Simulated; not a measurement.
# MgO (Fm-3m): Li_i (void), q = 0

How does the lattice of MgO (Fm-3m) respond to Li_i (void) at charge 0, and which states lie at the filling edge? The model is a cell of 54 host atoms with 1 Li put in.

Program: an electronic-structure code. Level of theory: plane-wave PAW DFT, r2SCAN; relaxation and single points of a defect supercell. Results are calculated unless marked as measured.

## (1) The starting structure

The cell holds 55 atoms: 27 Mg, 27 O and 1 Li. Cell: a = 8.925 Å, b = 8.925 Å, c = 8.925 Å, α = 60.0°, β = 60.0°, γ = 60.0°. It derives from MgO (space group Fm-3m). Nearest the centre at fractional (0.250, 0.250, 0.917): Li55 at 0.00 Å, Mg25 at 1.82 Å, O2 at 1.82 Å, Mg19 at 1.82 Å, O24 at 1.82 Å, O12 at 1.82 Å, Mg7 at 1.82 Å, Mg29 at 1.82 Å.

Coordinates:

```xyz
55
Lattice="0.0000 6.3112 6.3112 6.3112 0.0000 6.3112 6.3112 6.3112 0.0000" Properties=species:S:1:pos:R:3 pbc="T T T"
Mg    0.0000    0.0000    0.0000
O     2.1037    2.1037    2.1037
Mg    2.1037    2.1037    0.0000
O     4.2075    4.2075    2.1037
Mg    4.2075    4.2075    0.0000
O     6.3112    6.3112    2.1037
Mg    2.1037    0.0000    2.1037
O     4.2075    2.1037    4.2075
Mg    4.2075    2.1037    2.1037
O     6.3112    4.2075    4.2075
Mg    6.3112    4.2075    2.1037
O     8.4150    6.3112    4.2075
Mg    4.2075    0.0000    4.2075
O     6.3112    2.1037    6.3112
Mg    6.3112    2.1037    4.2075
O     8.4150    4.2075    6.3112
Mg    8.4150    4.2075    4.2075
O    10.5187    6.3112    6.3112
Mg    0.0000    2.1037    2.1037
O     2.1037    4.2075    4.2075
Mg    2.1037    4.2075    2.1037
O     4.2075    6.3112    4.2075
Mg    4.2075    6.3112    2.1037
O     6.3112    8.4150    4.2075
Mg    2.1037    2.1037    4.2075
O     4.2075    4.2075    6.3112
Mg    4.2075    4.2075    4.2075
O     6.3112    6.3112    6.3112
Mg    6.3112    6.3112    4.2075
O     8.4150    8.4150    6.3112
Mg    4.2075    2.1037    6.3112
O     6.3112    4.2075    8.4150
Mg    6.3112    4.2075    6.3112
O     8.4150    6.3112    8.4150
Mg    8.4150    6.3112    6.3112
O    10.5187    8.4150    8.4150
Mg    0.0000    4.2075    4.2075
O     2.1037    6.3112    6.3112
Mg    2.1037    6.3112    4.2075
O     4.2075    8.4150    6.3112
Mg    4.2075    8.4150    4.2075
O     6.3112   10.5187    6.3112
Mg    2.1037    4.2075    6.3112
O     4.2075    6.3112    8.4150
Mg    4.2075    6.3112    6.3112
O     6.3112    8.4150    8.4150
Mg    6.3112    8.4150    6.3112
O     8.4150   10.5187    8.4150
Mg    4.2075    4.2075    8.4150
O     6.3112    6.3112   10.5187
Mg    6.3112    6.3112    8.4150
O     8.4150    8.4150   10.5187
Mg    8.4150    8.4150    8.4150
O    10.5187   10.5187   10.5187
Li    7.3631    7.3631    3.1556
```

The host's dielectric constants go in as inputs: 3.24 for the electrons alone, 10.37 with the ions, from a response run on this crystal (DFPT, PBEsol) at that run's own cell.

The cell's shortest repeat is 8.9 Å.

The total moment is held at 1 μB.

## (2) Relaxing the atoms, r2SCAN

Random displacements of about 0.05 Å break the site symmetry at the start, so that the relaxation can reach a distorted minimum if there is one. Forces are taken at one point at (¼, ¼, ¼). The electron count is odd, so at least one spin is unpaired; this run locks the moment at 1 μB.

q0_M1.relax/input.yaml reads:

```yaml
crystal:
  lattice:
    - [0.0, 2.10374764, 2.10374764]
    - [2.10374764, 0.0, 2.10374764]
    - [2.10374764, 2.10374764, 0.0]
  atoms:
    - { symbol: Mg, position: [0.0, 0.0, 0.0] }
    - { symbol: O, position: [0.5, 0.5, 0.5] }
  supercell: [3, 3, 3]
  defects: [{ interstitial: { symbol: Li, position: [0.25, 0.25, 0.916667] } }]
basis:
  ecutwfc: 500
  xc_grid: 2
hamiltonian:
  xc: r2scan
  pseudopotentials: { kind: paw, paw: { folder: soft_1 } }
kpoints:
  mp_grid: { grid: [1, 1, 1], shift: [0.25, 0.25, 0.25] }
magnetization:
  spin_polarized: true
  initial_magnetization: 1
  spin_locking: { lock_magnetization: hard }
scf:
  occupations: { method: fixed }
  max_iter: 100
output:
  forces: true
  charged_corrections: { epsilon: 3.24, static_epsilon: 10.37 }
relax:
  f_tol: 0.02
  max_steps: 80
  random_displacement: { amplitude: 0.05, seed: 1626 }
checkpoint:
  write: "../q0_M1.relax.run"
  compress: false
  write_wavefunctions: true
  write_every: 100000
```

Started as:

```
$ dft run input.yaml --threads 4 --pin off --max-ram 7536MiB --backend cpu --events-out ev --progress --plain --runs-dir out
```

Numbers of over 12 decimals in the logs are rounded to 6 here.

Log:

```text
[... repeated set-up lines and file paths are left out, and long positions are rounded to six places ...]
Warning: This run holds its total moment fixed (magnetization.spin_locking.lock_magnetization: hard) and mixes its density by anderson or broyden (scf.mixing.algorithm, typed or taken by auto). [...]
Engine: dft, aarch64-unknown-linux-gnu
Pseudopotentials: kind: paw
Pseudopotential: Mg, paw, valence charge 10, recommended cutoff 500 eV (meta_gga), soft_1/Mg.paw
Pseudopotential: O, paw, valence charge 6, recommended cutoff 500 eV (meta_gga), soft_1/O.paw
Pseudopotential: Li, paw, valence charge 3, recommended cutoff 500 eV (meta_gga), soft_1/Li.paw
Functional definition: r2SCAN
  parameter k0 = 0.174
  parameter k1 = 0.065
  parameter a1 = 4.9479
  exchange = r2scan_x(k0 = k0, k1 = k1, a1 = a1)
  correlation = r2scan_c
Crystal: 55 atoms, lattice volume = 502.776 Å³
Basis set: ecut = 500 eV, 12675 PW (Γ), exchange–correlation on 144×144×144 points (8 copies of the dense FFT grid, shifted against one another)
Bands: 273, of which v1, the nominal top of the filled ones, is band 218 counted from 1 (217 counted from 0)
Symmetry: 1 space group operations
k-points: 1
Non-local potential: Mg, projectors of the file, l = 0: 3, l = 1: 2, l = 2: 1
Non-local potential: O, projectors of the file, l = 0: 2, l = 1: 2, l = 2: 1
Non-local potential: Li, projectors of the file, l = 0: 3, l = 1: 2, l = 2: 1
PAW form: soft (Blöchl's): semilocal exchange-correlation on the pseudo side does not see the compensation charge
PAW frozen core: Mg, regenerated for the run's functional (the file was generated under x = pbe(κ = 0.804, μ = 0.219515), c = pbe(β = 0.066725))
PAW frozen core: O, regenerated for the run's functional (the file was generated under x = pbe(κ = 0.804, μ = 0.219515), c = pbe(β = 0.066725))
PAW one-centre angular grid: Mg, 302 points (default); XC on 224 Gauss nodes
PAW one-centre angular grid: O, 302 points (default); XC on 160 Gauss nodes
PAW one-centre angular grid: Li, 302 points (default); XC on 295 of its mesh's 2161 points in the sphere
Initial density: superposition of atomic densities (chi_scale 0.1, normalization cell, long waves kept (reshape's long-wave potential 0.13 eV rms))
Starting moments: Σ|m| = 1 μB on 55 of 55 sites
Initial wavefunctions: pseudopotential atomic-orbital guess
Functional: x = r2scan, c = r2scan; τ floored in thin density (d = 2e-4 eV/Å³)
SCF iter   1: F=—  HF=-67639.044289 eV  |F-HF|=—  |Δ(HF+E_count)|=         —  Δρ=4.19e-2 (↑3.80e-2 ↓4.19e-2)  dr2=1.81e1  dr2_τ=4.77e-1  dr2_m=2.16e-2  M=1.000 μB ∫|m|=1.000 μB  β_m=1.20  ethr=3.10e-3  ⟨swp⟩=5.0  Hψ=1574  notcnv=0  defer=104
preconditioner: auto → Resta (q_TF=auto, 2.663 Å⁻¹)  ε∞=3.1  [insulator: Δε(μ)=1.839 eV  Ē_g=16.666 eV  n_scr=168 (ndim 8)  ℏωp=23.9 eV  f_vac=0.000  ε∞_Penn≈3.1]
spin=Collinear: Resta preconditioning applied to the charge; magnetization (m = ρ↑ − ρ↓) channel mixes plain (no charge-response kernel on spin).
SCF iter   2: F=—  HF=-67644.681165 eV  |F-HF|=—  |Δ(HF+E_count)|=    5.64e0  Δρ=2.82e-2 (↑2.82e-2 ↓2.76e-2)  dr2=9.52e0  dr2_τ=8.32e-2  dr2_m=8.84e-4  M=1.000 μB ∫|m|=1.036 μB  β_m=1.20  ethr=3.10e-3  ⟨swp⟩=3.0  Hψ=995  notcnv=0  defer=102  κ⁻¹=1.0e0(r=1)
SCF iter   3: F=—  HF=-67648.568143 eV  |F-HF|=—  |Δ(HF+E_count)|=    3.89e0  Δρ=8.83e-3 (↑8.20e-3 ↓8.83e-3)  dr2=9.99e-1  dr2_τ=1.91e-2  dr2_m=4.18e-3  M=1.000 μB ∫|m|=1.037 μB  β_m=1.20  ethr=2.19e-3  ⟨swp⟩=3.5  Hψ=853  notcnv=0  defer=106  κ⁻¹=8.9e-2(r=2)
SCF iter   4: F=—  HF=-67649.489448 eV  |F-HF|=—  |Δ(HF+E_count)|=   9.21e-1  Δρ=4.39e-3 (↑4.05e-3 ↓4.39e-3)  dr2=1.52e-1  dr2_τ=3.08e-3  dr2_m=9.25e-4  M=1.000 μB ∫|m|=1.031 μB  β_m=1.20  ethr=2.30e-4  ⟨swp⟩=2.5  Hψ=887  notcnv=0  defer=106  κ⁻¹=6.9e-3(r=3)
SCF iter   5: F=—  HF=-67649.555783 eV  |F-HF|=—  |Δ(HF+E_count)|=   6.63e-2  Δρ=1.80e-3 (↑1.80e-3 ↓1.46e-3)  dr2=2.33e-2  dr2_τ=4.24e-4  dr2_m=1.35e-3  M=1.000 μB ∫|m|=1.026 μB  β_m=1.20  ethr=3.50e-5  ⟨swp⟩=2.0  Hψ=891  notcnv=0  defer=107  κ⁻¹=2.9e-3(r=4)
SCF iter   6: F=—  HF=-67649.575626 eV  |F-HF|=—  |Δ(HF+E_count)|=   1.98e-2  Δρ=5.00e-4 (↑5.00e-4 ↓4.89e-4)  dr2=2.25e-3  dr2_τ=6.80e-5  dr2_m=1.86e-5  M=1.000 μB ∫|m|=1.026 μB  β_m=1.20  ethr=5.36e-6  ⟨swp⟩=2.0  Hψ=891  notcnv=0  defer=107  κ⁻¹=2.5e-4(r=5)
SCF iter   7: F=—  HF=-67649.579706 eV  |F-HF|=—  |Δ(HF+E_count)|=   4.08e-3  Δρ=2.65e-4 (↑2.63e-4 ↓2.65e-4)  dr2=4.49e-4  dr2_τ=1.97e-5  dr2_m=3.52e-7  M=1.000 μB ∫|m|=1.027 μB  β_m=1.20  ethr=5.17e-7  ⟨swp⟩=2.0  Hψ=891  notcnv=0  defer=107  κ⁻¹=2.2e-5(r=6)
SCF iter   8: F=—  HF=-67649.581139 eV  |F-HF|=—  |Δ(HF+E_count)|=   1.43e-3  Δρ=1.15e-4 (↑1.15e-4 ↓1.12e-4)  dr2=1.01e-4  dr2_τ=3.73e-6  dr2_m=1.76e-7  M=1.000 μB ∫|m|=1.026 μB  β_m=1.20  ethr=1.03e-7  ⟨swp⟩=2.0  Hψ=857  notcnv=0  defer=107  κ⁻¹=5.4e-6(r=7)
SCF iter   9: F=—  HF=-67649.581364 eV  |F-HF|=—  |Δ(HF+E_count)|=   2.25e-4  Δρ=2.78e-5 (↑2.75e-5 ↓2.78e-5)  dr2=7.96e-6  dr2_τ=1.76e-7  dr2_m=6.92e-8  M=1.000 μB ∫|m|=1.026 μB  β_m=1.20  ethr=2.33e-8  ⟨swp⟩=2.0  Hψ=887  notcnv=0  defer=107  κ⁻¹=6.1e-7(r=8)
SCF iter  10: F=-67649.581376 eV  HF=-67649.581372 eV  |F-HF|=3.42e-6  |Δ(HF+E_count)|=   7.82e-6  Δρ=1.63e-5 (↑1.63e-5 ↓1.60e-5)  dr2=2.39e-6  dr2_τ=5.55e-8  dr2_m=1.31e-8  M=1.000 μB ∫|m|=1.026 μB  ethr=1.83e-9  ⟨swp⟩=3.0  Hψ=1330  notcnv=0
SCF 1 converged in 10 iterations: F = -67649.581376 eV  dr2 = 2.39e-6
  greatest PAW one-centre occupation: 1.000 electrons in one spin orbital (limit 2), on the Li atom at site 54 (counted from 0), in its partial waves of l = 0
relax step   1: F+E_penalty+E_count = -67649.58137555 eV  Δ(F+E_penalty+E_count) = +0.000e0 eV  max|allowed force component| = 3.873e0 eV/Å  Δτ_max = 0.0000 Å  (10 SCF iters, dr2 threshold 1.00e-5 eV, accepted)
[... the SCF cycles and remarks between the steps are left out from here to the last step ...]
relax step   2: F+E_penalty+E_count = -67651.78923161 eV  Δ(F+E_penalty+E_count) = -2.208e0 eV  max|allowed force component| = 2.576e0 eV/Å  Δτ_max = 0.0835 Å  (7 SCF iters, dr2 threshold 1.00e-4 eV, accepted)
relax step   3: F+E_penalty+E_count = -67653.30573133 eV  Δ(F+E_penalty+E_count) = -1.516e0 eV  max|allowed force component| = 3.184e-1 eV/Å  Δτ_max = 0.1683 Å  (8 SCF iters, dr2 threshold 1.00e-4 eV, accepted)
relax step   4: F+E_penalty+E_count = -67653.33903300 eV  Δ(F+E_penalty+E_count) = -3.330e-2 eV  max|allowed force component| = 3.350e-2 eV/Å  Δτ_max = 0.0354 Å  (7 SCF iters, dr2 threshold 6.34e-6 eV, accepted)
relax step   5: F+E_penalty+E_count = -67653.33895799 eV  Δ(F+E_penalty+E_count) = +7.501e-5 eV  max|allowed force component| = 2.987e-2 eV/Å  Δτ_max = 0.0096 Å  (8 SCF iters, rejected (line search))
relax step   6: F+E_penalty+E_count = -67653.33903305 eV  Δ(F+E_penalty+E_count) = -5.295e-8 eV  max|allowed force component| = 3.347e-2 eV/Å  Δτ_max = 0.0000 Å  (8 SCF iters, accepted)
relax step   7: F+E_penalty+E_count = -67653.33897275 eV  Δ(F+E_penalty+E_count) = +6.031e-5 eV  max|allowed force component| = 2.976e-2 eV/Å  Δτ_max = 0.0095 Å  (7 SCF iters, rejected (line search))
SCF iter   1: F=—  HF=-67653.338632 eV  |F-HF|=—  |Δ(HF+E_count)|=         —  Δρ=1.48e-4 (↑1.37e-4 ↓1.48e-4)  dr2=2.09e-4  dr2_τ=3.54e-4  dr2_m=6.33e-7  M=1.000 μB ∫|m|=1.024 μB  β_m=1.20  ethr=4.95e-7  ⟨swp⟩=4.5  Hψ=1131  notcnv=0  defer=106
SCF iter   2: F=—  HF=-67653.338670 eV  |F-HF|=—  |Δ(HF+E_count)|=   3.76e-5  Δρ=9.98e-5 (↑9.98e-5 ↓9.93e-5)  dr2=9.68e-5  dr2_τ=1.99e-6  dr2_m=1.89e-8  M=1.000 μB ∫|m|=1.024 μB  β_m=1.20  ethr=4.81e-8  ⟨swp⟩=2.0  Hψ=1016  notcnv=0  defer=105  κ⁻¹=1.0e0(r=1)
SCF iter   3: F=—  HF=-67653.339294 eV  |F-HF|=—  |Δ(HF+E_count)|=   6.24e-4  Δρ=5.30e-5 (↑5.22e-5 ↓5.30e-5)  dr2=2.67e-5  dr2_τ=5.66e-7  dr2_m=1.58e-8  M=1.000 μB ∫|m|=1.024 μB  β_m=1.20  ethr=2.23e-8  ⟨swp⟩=2.0  Hψ=847  notcnv=0  defer=94  κ⁻¹=6.4e-2(r=2)
SCF iter   4: F=—  HF=-67653.339315 eV  |F-HF|=—  |Δ(HF+E_count)|=   2.07e-5  Δρ=1.54e-5 (↑1.47e-5 ↓1.54e-5)  dr2=2.54e-6  dr2_τ=3.65e-8  dr2_m=6.94e-9  M=1.000 μB ∫|m|=1.024 μB  β_m=1.20  ethr=6.13e-9  ⟨swp⟩=2.0  Hψ=878  notcnv=0  defer=94  κ⁻¹=3.0e-3(r=3)
SCF iter   5: F=—  HF=-67653.339316 eV  |F-HF|=—  |Δ(HF+E_count)|=   1.18e-6  Δρ=5.57e-6 (↑5.57e-6 ↓4.29e-6)  dr2=2.23e-7  dr2_τ=3.69e-9  dr2_m=7.56e-9  M=1.000 μB ∫|m|=1.024 μB  β_m=1.20  ethr=5.84e-10  ⟨swp⟩=2.0  Hψ=887  notcnv=0  defer=94  κ⁻¹=3.8e-4(r=4)
SCF iter   6: F=—  HF=-67653.339316 eV  |F-HF|=—  |Δ(HF+E_count)|=   7.57e-8  Δρ=3.75e-6 (↑3.31e-6 ↓3.75e-6)  dr2=1.13e-7  dr2_τ=2.02e-9  dr2_m=5.78e-10  M=1.000 μB ∫|m|=1.024 μB  β_m=1.20  ethr=2.30e-11  ⟨swp⟩=3.0  Hψ=1383  notcnv=0  κ⁻¹=7.0e-5(r=5)
SCF iter   7: F=-67653.339316 eV  HF=-67653.339316 eV  |F-HF|=5.17e-9  |Δ(HF+E_count)|=   6.22e-8  Δρ=8.11e-7 (↑7.68e-7 ↓8.11e-7)  dr2=6.84e-9  dr2_τ=1.75e-10  dr2_m=2.36e-10  M=1.000 μB ∫|m|=1.024 μB  ethr=2.30e-11  ⟨swp⟩=3.0  Hψ=1423  notcnv=0
SCF 8 converged in 7 iterations: F = -67653.339316 eV  dr2 = 6.84e-9
relax step   8: F+E_penalty+E_count = -67653.33931613 eV  Δ(F+E_penalty+E_count) = -2.831e-4 eV  max|allowed force component| = 5.035e-3 eV/Å  Δτ_max = 0.0032 Å  (7 SCF iters, accepted)
NSCF: frozen V_eff on 1 k-points
the band table was solved once a step of the walk had ended and its energy, with any forces and stress, was formed, with the checks that follow a solve (2251 applications of the Hamiltonian). They found nothing against the state; [...]
iter 1 solved again at ethr=1.58e-12 eV; its pass at ethr=3.10e-3 eV (dr2=6.86e-9 eV) is discarded
SCF iter   1: F=—  HF=-67653.339316 eV  |F-HF|=—  |Δ(HF+E_count)|=         —  Δρ=8.11e-7 (↑7.68e-7 ↓8.11e-7)  dr2=6.84e-9  dr2_τ=1.75e-10  dr2_m=2.36e-10  M=1.000 μB ∫|m|=1.024 μB  β_m=1.20  ethr=1.58e-12  ⟨swp⟩=2.0  Hψ=1657  notcnv=0
SCF iter   2: F=-67653.339316 eV  HF=-67653.339316 eV  |F-HF|=2.82e-9  |Δ(HF+E_count)|=   3.29e-9  Δρ=5.51e-7 (↑5.19e-7 ↓5.51e-7)  dr2=3.47e-9  dr2_τ=7.30e-11  dr2_m=1.04e-11  M=1.000 μB ∫|m|=1.024 μB  ethr=1.57e-12  ⟨swp⟩=2.0  Hψ=989  notcnv=0
SCF 9 converged in 2 iterations: F = -67653.339316 eV  dr2 = 3.47e-9
NSCF: frozen V_eff on 1 k-points
the band table was solved once a step of the walk had ended and its energy, with any forces and stress, was formed, with the checks that follow a solve (1582 applications of the Hamiltonian). They found nothing against the state; [...]
SCF converged after 2 iterations
Stability not checked: this state was not tested for a lower state beside it, because the mixer in use, unlike msr1, does not test its closes by its own steps (another_mixer; see scf.mixing.algorithm and scf.lower_state_search)
Magnetization: 1.0000 μB (218.0000 up, 217.0000 down)
Absolute magnetization: 1.0247 μB (∫|ρ↑−ρ↓|, with the PAW one-centre terms)
Spin contamination: 0.0001 ħ² per cell (⟨S²⟩ above its minimum at these occupations)
Per-site moments (μB) at R_I (Å): [(0.00569731, 0.864795), (0.010505, 0.732237), (0.00570909, 0.864800), [... 52 left out ...]
Free energy (F): -67653.339316 eV
Harris-Foulkes:  -67653.339316 eV  (|F-HF|=2.82e-9)
Internal energy: -67653.339316 eV  (E = F + TS)
E sigma→0 (E₀):  -67653.339316 eV
Fermi energy:    13.847217 (↑ 13.847217, ↓ 7.750846) eV
--- Per-component energies (eV) ---
  E_band       = -8458.964584
  E_kinetic    = 6639.885037
  E_local      = -45741.643820  (includes V_loc(G=0)·N_el)
  E_nonlocal   = 6644.488883
  E_hartree    = 15208.282821
  E_xc         = -2680.452546
  E_vxc        = -3861.339978  (∫ρ·V_xc dr)
  E_paw        = -12693.179337  (= ΣΔE_a)
  E_vpaw       = -2803.232116  (= ΣTr[D̂ρ^β])
  E_aug_tail   = 0.007806  (compensation charges beyond the density's cutoff)
  E_vtau       = 246.303957  (kinetic-family band-sum trace: ∫τ·v_τ [+ j·A + Jᵃ·Aᵃ] dr)
  E_ewald      = -35029.158130
  E_core_change = -1.570028  (= ΣΔE_core)
  E_smearing   = -0.000000  (= −TS)
  E_closure    = 0.000000  (closes the sum)
  Σ components = -67653.339316   (vs F -67653.339316, Δ=0.00e0)
--- Forces (eV/Å), atoms counted from 1 ---
  atom   1  Mg    -0.00041598     0.00132119     0.00131594
  atom   2  O      0.00045054     0.00140904    -0.00088179
  [... 3 atoms left out ...]
  atom   6  O     -0.00049899     0.00035975     0.00303354
  atom   7  Mg    -0.00519572     0.00110397    -0.00025521
  atom   8  O      0.00339976     0.00042276     0.00129992
  [... 3 atoms left out ...]
  atom  12  O     -0.00369106    -0.00124006     0.00047908
  [... 6 atoms left out ...]
  atom  19  Mg    -0.00158829    -0.00365185    -0.00128812
  [... 4 atoms left out ...]
  atom  24  O     -0.00174985    -0.00314896     0.00015931
  atom  25  Mg    -0.00392793    -0.00074622    -0.00275937
  [... 3 atoms left out ...]
  atom  29  Mg    -0.00164990     0.00003595    -0.00310348
  [... 25 atoms left out ...]
  atom  55  Li     0.00051447    -0.00164864     0.00466068
  max |Σ_I F_I| component: 4.45e-2 eV/Å
--- Band table (eV) ---
  k-point 0 ↑: bands = ["-67.4112", "-67.3999", "-67.3992", "-67.3990", [... 265 left out ...] "21.2070", "21.3069", "21.4524", "21.5447"]
  k-point 0 ↓: bands = ["-67.4061", "-67.3949", "-67.3942", "-67.3940", [... 265 left out ...] "21.2847", "21.3829", "21.5356", "21.6217"]
--- Relaxed structure (8 steps of the walk, 6 accepted, 0 SCFs on fresh bases) ---
  F+E_penalty+E_count = -67653.33931613 eV   max|allowed force component| = 5.035e-3 eV/Å
  atoms:
    - { symbol: Mg, position: [0.000372, -0.001976, 0.000168] }
    - { symbol: O, position: [0.169499, 0.167201, 0.160454] }
    [... 3 atoms left out ...]
    - { symbol: O, position: [0.169700, 0.167404, 0.835397] }
    - { symbol: Mg, position: [-0.030099, 0.342213, 0.010139] }
    - { symbol: O, position: [0.167296, 0.499882, 0.167874] }
    [... 3 atoms left out ...]
    - { symbol: O, position: [0.169491, 0.492474, 0.835220] }
    [... 6 atoms left out ...]
    - { symbol: Mg, position: [0.344528, -0.032408, 0.010150] }
    [... 4 atoms left out ...]
    - { symbol: O, position: [0.494770, 0.167177, 0.835214] }
    - { symbol: Mg, position: [0.344764, 0.342489, 0.010398] }
    [... 3 atoms left out ...]
    - { symbol: Mg, position: [0.344470, 0.342181, 0.635612] }
    [... 25 atoms left out ...]
    - { symbol: Li, position: [0.251106, 0.248790, 0.916875] }
```

The job ended after 2.9 min (4 threads of Arm Neoverse V2, shared host; peak memory 2.5 GiB; 11 min of CPU time).

The steps of the relaxation:

```tsv
step	energy less that of the first step (eV)	largest force component (eV/Å)
1	0.0000	3.8734
2	-2.2079	2.5761
3	-3.7244	0.3184
4	-3.7577	0.0335
5	-3.7576	0.0299
6	-3.7577	0.0335
7	-3.7576	0.0298
8	-3.7579	0.0050
```

Relaxation steps 5, 7 were tried and not accepted.

The atoms that moved most (Å, from the sites as typed, ahead of the random displacement, the mean shift of all atoms taken out):

```tsv
atom	dx	dy	dz	length
Mg25	0.133	0.133	0.133	0.230
Mg7	0.130	-0.131	-0.131	0.226
Mg19	-0.131	0.130	-0.131	0.226
Mg29	-0.130	-0.131	0.129	0.225
O6	0.027	0.027	0.027	0.047
O24	0.025	-0.026	-0.027	0.045
O12	-0.026	0.025	-0.026	0.044
O2	-0.026	-0.026	0.024	0.044
```

The largest force component ends at 0.0050 eV/Å, within the tolerance of 0.02 eV/Å. The energy fell by 3.76 eV, counted from the randomly displaced start.

Neighbours of Li55 at the end:

```tsv
atom	distance (Å)
O2	1.775
O24	1.776
O12	1.776
O6	1.780
Mg25	2.047
Mg19	2.049
Mg7	2.049
Mg29	2.050
```

(Continued in part 2 of 2.)

[Logs are printed without paths, hosts, clocks, repeated set-up lines and the standing remarks that a program may print on its own settings, such as how far it seeks lower states.]

[Hosts, paths, dates, database ids (printed as entryN), source tags and the programs' standing remarks are cut or masked in the printed files.]

[A defect's name tells the site on which it was built; relaxed atoms can leave that site.]

[For some hosts the program warned that the k-mesh of the response run may be too coarse for force constants and the static dielectric constant; such warnings are not shown here.]
